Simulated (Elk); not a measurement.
# Magnetic state of LaCrAsO from several starts, part 2 of 2

Aim: find out whether LaCrAsO carries moments, and which collinear order costs least.

Elk 11.2.3 (patched build); PBE; all-electron APW+lo, Dirac cores, scalar-relativistic bands.

So far. Step 2 (Start 1: ferro ++): After 27 cycles the largest moment stands at 2.21 μB.

### Step 3. Run 2 (antiferro +-)

Another pattern of signs weighs the neighbour shells otherwise.

Contents of elk.in:

```
tasks
  0

xctype
  20

rgkmax
  7.0

nempty
  8

swidth
  0.003675

reducebf
  0.5

epsengy
  1e-05

maxscl
  100

lmaxi
  3

spinpol
  .true.

sppath
  './'

avec
  7.63676121484 0.00000000000 0.00000000000
  0.00000000000 7.63676121484 0.00000000000
  0.00000000000 0.00000000000 16.98164587372

atoms
  4
  'La.in'
  2
  0.5000000000 0.0000000000 0.1365000000   0.000000 0.000000 0.000000
  0.0000000000 0.5000000000 0.8635000000   0.000000 0.000000 0.000000
  'Cr.in'
  2
  0.0000000000 0.0000000000 0.5000000000   0.000000 0.000000 -0.125000
  0.5000000000 0.5000000000 0.5000000000   0.000000 0.000000 0.125000
  'As.in'
  2
  0.5000000000 0.0000000000 0.6625000000   0.000000 0.000000 0.000000
  0.0000000000 0.5000000000 0.3375000000   0.000000 0.000000 0.000000
  'O.in'
  2
  0.0000000000 0.0000000000 0.0000000000   0.000000 0.000000 0.000000
  0.5000000000 0.5000000000 0.0000000000   0.000000 0.000000 0.000000

ngridk
  8 8 4
```

Command:

```sh
$ OMP_NUM_THREADS=4 elk
```

Numbers of over 12 decimals in the logs are rounded to 6 here.

The program printed:

```text
Warning(init1): few empty states an atom for a second variation :    8.000000000
 they are its basis, with spin, DFT+U, afieldc (12 by default), in Hartree-Fock and RDMFT; 30 and more for pressures
Warning(gndstate): core states of species 1 leak from the muffin-tin :   0.4094139146E-03
Warning(gndstate): core states of species 3 leak from the muffin-tin :   0.2200651082E-03

--- INFO.OUT ---
┌─────────────────────────┐
│ Elk code version 11.2.3 │
└─────────────────────────┘

All units are atomic (Hartree, Bohr, etc.)

┌─────────────────────────────────────────────────┐
│ Ground-state run starting from atomic densities │
└─────────────────────────────────────────────────┘

Lattice vectors :
   7.636761215       0.000000000       0.000000000
   0.000000000       7.636761215       0.000000000
   0.000000000       0.000000000       16.98164587

Species : 1 (La)
 parameters loaded from : La.in
 name : lanthanum
 nuclear charge    :   -57.00000000
 electronic charge :    57.00000000
 atomic mass :    253209.2366
 muffin-tin radius :    2.688543336
 number of radial points in muffin-tin :   1393
 inner part over the whole radius :   0.9924899435E-02
 number on inner part of muffin-tin    :    995
 approximate nuclear radius :   0.9226798129E-04
 number of mesh points to nuclear radius :    506
 atomic positions (lattice), magnetic fields (Cartesian) :
  1 :   0.25000000  0.25000000  0.13650000    0.00000000  0.00000000  0.00000000
  2 :  -0.25000000 -0.25000000 -0.13650000    0.00000000  0.00000000  0.00000000

Species : 2 (Cr)
 parameters loaded from : Cr.in
 name : chromium
 nuclear charge    :   -24.00000000
 electronic charge :    24.00000000
 atomic mass :    94783.09202
 muffin-tin radius :    2.330576736
 number of radial points in muffin-tin :    993
 inner part over the whole radius :   0.9943926300E-02
 number on inner part of muffin-tin    :    699
 approximate nuclear radius :   0.6987106690E-04
 number of mesh points to nuclear radius :    329
 atomic positions (lattice), magnetic fields (Cartesian) :
  1 :  -0.25000000  0.25000000  0.50000000    0.00000000  0.00000000 -0.12500000
  2 :   0.25000000 -0.25000000  0.50000000    0.00000000  0.00000000  0.12500000

Species : 3 (As)
 parameters loaded from : As.in
 name : arsenic
 nuclear charge    :   -33.00000000
 electronic charge :    33.00000000
 atomic mass :    136573.7220
 muffin-tin radius :    2.330576736
 number of radial points in muffin-tin :    993
 inner part over the whole radius :   0.9947309502E-02
 number on inner part of muffin-tin    :    702
 approximate nuclear radius :   0.7712558785E-04
 number of mesh points to nuclear radius :    342
 atomic positions (lattice), magnetic fields (Cartesian) :
  1 :   0.25000000  0.25000000 -0.33750000    0.00000000  0.00000000  0.00000000
  2 :  -0.25000000 -0.25000000  0.33750000    0.00000000  0.00000000  0.00000000

Species : 4 (O)
 parameters loaded from : O.in
 name : oxygen
 nuclear charge    :   -8.000000000
 electronic charge :    8.000000000
 atomic mass :    29165.12205
 muffin-tin radius :    1.728349288
 number of radial points in muffin-tin :    593
 inner part over the whole radius :   0.9838150659E-02
 number on inner part of muffin-tin    :    407
 approximate nuclear radius :   0.5115538663E-04
 number of mesh points to nuclear radius :    173
 atomic positions (lattice), magnetic fields (Cartesian) :
  1 :  -0.25000000  0.25000000  0.00000000    0.00000000  0.00000000  0.00000000
  2 :   0.25000000 -0.25000000  0.00000000    0.00000000  0.00000000  0.00000000

Total number of atoms per unit cell :    8
Total muffin-tin volume :    418.1575368
 ratio of muffin-tin to unit cell volume :   0.4222228434

Spin treatment :
 spin-polarised
 global magnetic field (Cartesian) :    0.000000000       0.000000000       0.000000000
 collinear magnetisation in z-direction

Number of Bravais lattice symmetries :   16
Number of crystal symmetries         :   16
Crystal has inversion symmetry
Real symmetric eigensolver will be used

k-point grid :      8     8     4
k-point offset :    0.000000000       0.000000000       0.000000000
k-point set is reduced with full crystal symmetry group
Total number of k-points :       45

Muffin-tin radius times maximum |G+k| :    7.000000000
 using average radius
Maximum |G+k| for APW functions       :    3.084364157
Maximum (1/2)|G+k|²                   :    4.756651128
Maximum |G| for potential and density :    12.00000000
Constant for pseudocharge density :    8
 order of it for each species :   15  15  15  15
 order of it for pair densities of each species (exact exchange by exxq0 0: 15) :   14  10  10   4
Radial integration step length :    1

G-vector grid sizes :     30    30    70
Number of G-vectors :    28993

Maximum angular momentum used for
 APW functions            :    8
 outer part of muffin-tin :    6
 inner part of muffin-tin :    3

Number of empty states         :     64
Total number of valence states :    222
Total number of core states    :    152

Third-order local-orbitals added for an l without core states : T
Total number of local-orbitals :    128

Exchange-correlation functional :     20     0     0
 Perdew-Burke-Ernzerhof, Phys. Rev. Lett. 77, 3865 (1996)
 gradient requirement :    1
 generalised gradient approximation (GGA)

Smearing type :    3
 Fermi-Dirac
Smearing width :   0.3675000000E-02
Effective electronic temperature (K) :    1160.473216

Mixing type :    3
 Broyden mixing, J. Phys. A: Math. Gen. 17, L317 (1984)

Kohn-Sham potential initialised from atomic data

┌──────────────────────────────┐
│ Self-consistent loop started │
└──────────────────────────────┘

┌─────────────────┐
│ Loop number : 1 │
└─────────────────┘

Energies :
 Fermi                       :     0.238508
 sum of occupied eigenvalues :     -14413.992493459
 electron kinetic            :      25077.934258544
 core electron kinetic       :      24383.488537912
 Coulomb                     :     -48157.202498307
 Coulomb potential           :     -38573.388035147
 nuclear-nuclear             :     -2521.1850750183
 electron-nuclear            :     -52750.790653513
 Hartree                     :      7114.7732302248
 Madelung                    :     -28870.508480733
 xc potential                :     -918.43047322401
 xc effective B-field        :    -0.72847622365726E-01
 external B-field            :      0.000000
 exchange                    :     -677.69765276208
 correlation                 :     -12.240044039631
 electron entropic           :    -0.61285775841752E-02
 total energy                :     -23769.212065142
 (external B-field energy excluded from total)

Density of states at Fermi energy :    139.1672707
 (states/Hartree/unit cell)

Estimated indirect band gap :   0.2842347067E-03
 from k-point 27 to k-point 2
Estimated direct band gap   :   0.4361179557E-02
 at k-point 32

Charges :
 core                        :    152.0000000
 valence                     :    92.00000000
 interstitial                :    13.02109833
 muffin-tins (core leakage)
  species : 1 (La)
   atom 1                    :    54.61335547     (  0.4144988488E-03)
   atom 2                    :    54.61335547     (  0.4144988488E-03)
  species : 2 (Cr)
   atom 1                    :    21.05775726     ( -0.2217796755E-06)
   atom 2                    :    21.05775726     ( -0.2217796755E-06)
  species : 3 (As)
   atom 1                    :    31.66961480     (  0.2231336409E-03)
   atom 2                    :    31.66961480     (  0.2231336409E-03)
  species : 4 (O)
   atom 1                    :    8.148723307     ( -0.2562366390E-06)
   atom 2                    :    8.148723307     ( -0.2562366390E-06)
 total in muffin-tins        :    230.9789017
 total calculated charge     :    243.9967393
 total charge                :    244.0000000
 error                       :   0.3260695895E-02

Moments :
 interstitial                :  -0.5577391197E-17
 muffin-tins
  species : 1 (La)
   atom 1                    :  -0.6469094779E-20
   atom 2                    :   0.6469094779E-20
  species : 2 (Cr)
   atom 1                    :    1.311940631
   atom 2                    :   -1.311940631
  species : 3 (As)
   atom 1                    :  -0.6595905456E-19
   atom 2                    :   0.6595905456E-19
  species : 4 (O)
   atom 1                    :  -0.5570069261E-02
   atom 2                    :   0.5570069261E-02
 total in muffin-tins        :  -0.8673617380E-18
 total moment                :  -0.6444752935E-17

[... earlier loops left out ...]

┌──────────────────┐
│ Loop number : 27 │
└──────────────────┘

Energies :
 Fermi                       :     0.303830
 sum of occupied eigenvalues :     -14382.898459552
 electron kinetic            :      25087.901249398
 core electron kinetic       :      24381.293221723
 Coulomb                     :     -48167.019261364
 Coulomb potential           :     -38570.325701965
 nuclear-nuclear             :     -2521.1850750183
 electron-nuclear            :     -52773.553033157
 Hartree                     :      7127.7188468116
 Madelung                    :     -28881.856410382
 xc potential                :     -900.23520864591
 xc effective B-field        :    -0.238798
 external B-field            :      0.000000
 exchange                    :     -678.78855338707
 correlation                 :     -12.235281489802
 electron entropic           :    -0.45451977505596E-02
 total energy                :     -23770.146392041
 (external B-field energy excluded from total)

Density of states at Fermi energy :    104.6055838
 (states/Hartree/unit cell)

Estimated indirect band gap :   0.2101983503E-02
 from k-point 40 to k-point 19
Estimated direct band gap   :   0.3588531267E-02
 at k-point 34

Charges :
 core                        :    152.0000000
 valence                     :    92.00000000
 interstitial                :    12.05702345
 muffin-tins (core leakage)
  species : 1 (La)
   atom 1                    :    54.42499965     (  0.4094139146E-03)
   atom 2                    :    54.42499965     (  0.4094139146E-03)
  species : 2 (Cr)
   atom 1                    :    22.56115189     ( -0.2217819137E-06)
   atom 2                    :    22.56115189     ( -0.2217819137E-06)
  species : 3 (As)
   atom 1                    :    31.45193477     (  0.2200651082E-03)
   atom 2                    :    31.45193477     (  0.2200651082E-03)
  species : 4 (O)
   atom 1                    :    7.533401968     ( -0.2552653413E-06)
   atom 2                    :    7.533401968     ( -0.2552653413E-06)
 total in muffin-tins        :    231.9429766
 total calculated charge     :    243.9969743
 total charge                :    244.0000000
 error                       :   0.3025744385E-02

Moments :
 interstitial                :   0.1443563075E-16
 muffin-tins
  species : 1 (La)
   atom 1                    :   0.2182187770E-19
   atom 2                    :  -0.2182187770E-19
  species : 2 (Cr)
   atom 1                    :    2.498833742
   atom 2                    :   -2.498833742
  species : 3 (As)
   atom 1                    :  -0.5113704406E-19
   atom 2                    :   0.5113704406E-19
  species : 4 (O)
   atom 1                    :  -0.7043373059E-02
   atom 2                    :   0.7043373059E-02
 total in muffin-tins        :   0.4423544864E-15
 total moment                :   0.4567901171E-15

┌──────────────────────────────┐
│ Self-consistent loop stopped │
└──────────────────────────────┘

Warning : core states of species 1 leak from the muffin-tin :   0.4094139146E-03

Warning : core states of species 3 leak from the muffin-tin :   0.2200651082E-03

Wrote STATE.OUT
```

Wall time 16 min (4 threads of Arm Neoverse V1, shared host); peak memory 0.84 GiB; 61 min of CPU time.

Spin moment in the muffin-tin sphere by atom:

| atom | spin moment in the muffin-tin sphere (μB) |
| --- | --- |
| La1 | 0.00 |
| La2 | 0.00 |
| Cr3 | 2.50 |
| Cr4 | -2.50 |
| As5 | 0.00 |
| As6 | 0.00 |
| O7 | -0.01 |
| O8 | 0.01 |

Read from the output:

| Property | Result |
| --- | --- |
| density of states at the Fermi level | 3.844 states/eV/cell |
| moment between the spheres | 0 μB |
| magnetization | 0 μB |
| final state | antiferromagnetic |

It lies 124 meV a seeded atom under the first start, and its largest moment is 2.50 μB against 2.21 μB.

### Step 4. Start 3: no spin polarisation

A run without seeds gives the energy of the state without moments.

Changes to elk.in since step 3:

```diff
@@ -15,5 +15,2 @@
 
-reducebf
-  0.5
-
 epsengy
@@ -26,5 +23,2 @@
   3
-
-spinpol
-  .true.
 
@@ -46,4 +40,4 @@
   2
-  0.0000000000 0.0000000000 0.5000000000   0.000000 0.000000 -0.125000
-  0.5000000000 0.5000000000 0.5000000000   0.000000 0.000000 0.125000
+  0.0000000000 0.0000000000 0.5000000000   0.000000 0.000000 0.000000
+  0.5000000000 0.5000000000 0.5000000000   0.000000 0.000000 0.000000
   'As.in'
```

Command:

```sh
$ OMP_NUM_THREADS=4 elk
```

The program printed:

```text
Warning(gndstate): core states of species 1 leak from the muffin-tin :   0.4094398889E-03
Warning(gndstate): core states of species 3 leak from the muffin-tin :   0.2195110499E-03

--- INFO.OUT ---
┌─────────────────────────┐
│ Elk code version 11.2.3 │
└─────────────────────────┘

All units are atomic (Hartree, Bohr, etc.)

┌─────────────────────────────────────────────────┐
│ Ground-state run starting from atomic densities │
└─────────────────────────────────────────────────┘

Lattice vectors :
[...]
species : 4 (O)
   atom 1                    :    7.533136232     ( -0.2552658023E-06)
   atom 2                    :    7.533136232     ( -0.2552658023E-06)
 total in muffin-tins        :    231.8919244
 total calculated charge     :    243.9969769
 total charge                :    244.0000000
 error                       :   0.3023116096E-02

┌──────────────────────────────┐
│ Self-consistent loop stopped │
└──────────────────────────────┘

Warning : core states of species 1 leak from the muffin-tin :   0.4094398889E-03

Warning : core states of species 3 leak from the muffin-tin :   0.2195110499E-03

Wrote STATE.OUT

[key lines of the parts left out:]
total energy                :     -23770.119967961
```

Wall time 1.8 min (4 threads); peak memory 0.35 GiB; 6.8 min of CPU time.

This step gave:

```yaml
density_of_states_at_the_fermi_level: 8.250 states/eV/cell
final_state: non-magnetic (no spin polarisation)
```

It lies 235 meV a seeded atom over the first start.

### Step 5. The states side by side

These are free energies at a smearing of 0.1 eV, so its entropy term is in the differences. They are divided by the number of seeded atoms, so that cells of unlike size compare.

Orders:

| start | final state | typed order kept | energy over the lowest (meV a seeded atom) | largest sphere moment (μB) | net moment (μB a primitive cell) | DOS at the Fermi level (states/eV a primitive cell) | mesh matched | CPU time (s) |
| --- | --- | --- | --- | --- | --- | --- | --- | --- |
| ferro ++ | ferromagnetic | yes | 124.5 | 2.212 | 4.577 | 3.737 | yes | 3719 |
| antiferro +- | antiferromagnetic | yes | 0 | 2.499 | 0 | 3.844 | yes | 3668 |
| no spin polarisation | non-magnetic | - | 359.5 | 0 | 0 | 8.25 | yes | 410.7 |

### Step 6. Results

```
lowest state found                 : antiferromagnetic (typed antiferro +-)
largest site moment                : 2.50 μB
next state                         : ferromagnetic, 124 meV a seeded atom higher
energy gained by spin polarisation : 360 meV a seeded atom
```

What this shows: The lowest state found is antiferromagnetic, reached from the start antiferro +-, with moments up to 2.50 μB. The next state costs 124 meV a seeded atom. Only 3 starts are shown; other collinear patterns, canted and longer-period orders are not. With a GGA and lmaxo under 10 this build's totals carry angular errors that reach some ten meV an atom in oxides, so smaller differences are in doubt.

[Logs and program files are shortened in this print: banners, set-up blocks, solver, clock and traceback lines can be left out without a mark of their own.]

[Logs are printed without paths, hosts, clocks, repeated set-up lines and the standing remarks that a program may print on its own settings, such as how far it seeks lower states.]

[Hosts, paths, dates, database ids (printed as entryN), source tags and the programs' standing remarks are cut or masked in the printed files.]

[Where a cell is said to come from a database of computed structures, the database is the Materials Project.]
